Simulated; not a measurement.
Records of electronic-structure calculations.

```json
{"subject": "RbMoPClO5: which magnetic order is lowest", "lattice_ang": [[6.5738, 0.0, 0.0], [0.0, 6.5738, 0.0], [0.0, 0.0, 7.6377]], "atoms": [["Rb", 0.0, 0.0, 0.5], ["Rb", 0.5, 0.5, 0.5], ["Mo", 0.5, 0.0, 0.0908], ["Mo", 0.0, 0.5, 0.9092], ["P", 0.5, 0.5, 0.0], ["P", 0.0, 0.0, 0.0], ["Cl", 0.0, 0.5, 0.5674], ["Cl", 0.5, 0.0, 0.4326], ["O", 0.1869, 0.0, 0.1238], ["O", 0.5, 0.3131, 0.1238], ["O", 0.5, 0.0, 0.8678], ["O", 0.8131, 0.0, 0.1238], ["O", 0.3131, 0.5, 0.8762], ["O", 0.6869, 0.5, 0.8762], ["O", 0.0, 0.1869, 0.8762], ["O", 0.5, 0.6869, 0.1238], ["O", 0.0, 0.5, 0.1322], ["O", 0.0, 0.8131, 0.8762]], "method": "PBEsol with U = 2 eV on Mo d; plane-wave spin-polarised DFT, collinear, default PAW files, self-consistent single point (and 2 further levels or steps)", "program": "unnamed code", "settings_of_one_run": "cutoff 420 eV, 6×6×4 k-mesh, Fermi-Dirac occupations, smearing width 0.1 eV, start orbitals atoms, PAW set soft 2", "cost": "3 runs, 12 min in all on 16 threads of Arm Neoverse V1, shared host (the runs of this entry)", "notes": "The run is spin-polarised, with a total moment of 2.00 μB a cell. Functional: PBEsol with U = 2 eV on Mo d. The cell is a computed entry of a database, at its computed volume; whether it is the phase that this substance takes at low temperature was not checked, so the results belong to this structure alone. The self-consistent state leaves out spin–orbit coupling, though moments sit on 4d or 5d atoms. A coupling run on the lowest state with moments reads a negative rotation (-7.8 meV a cell at q = (-0.50, -0.50, -0.50) of its cell, a point of a coarse mesh), so another order, collinear or not, may lie lower; for orders in the ranking the self-consistent energies outweigh this reading.", "results": {"lowest_state_found": "ferromagnetic (initial ferro ++)", "largest_site_moment_in_that_state": "0.421 μB", "net_moment_a_cell_in_that_state": "2 μB", "next_state": "antiferromagnetic, 1.12 meV a magnetic atom higher"}}
```

[Logs and program files are shortened in this print: banners, set-up blocks, solver, clock and traceback lines can be left out without a mark of their own.]

[Logs are printed without paths, hosts, clocks, repeated set-up lines and the standing remarks that a program may print on its own settings, such as how far it seeks lower states.]

[Hosts, paths, dates, database ids (printed as entryN), source tags and the programs' standing remarks are cut or masked in the printed files.]

[Where a cell is said to come from a database of computed structures, the database is the Materials Project.]
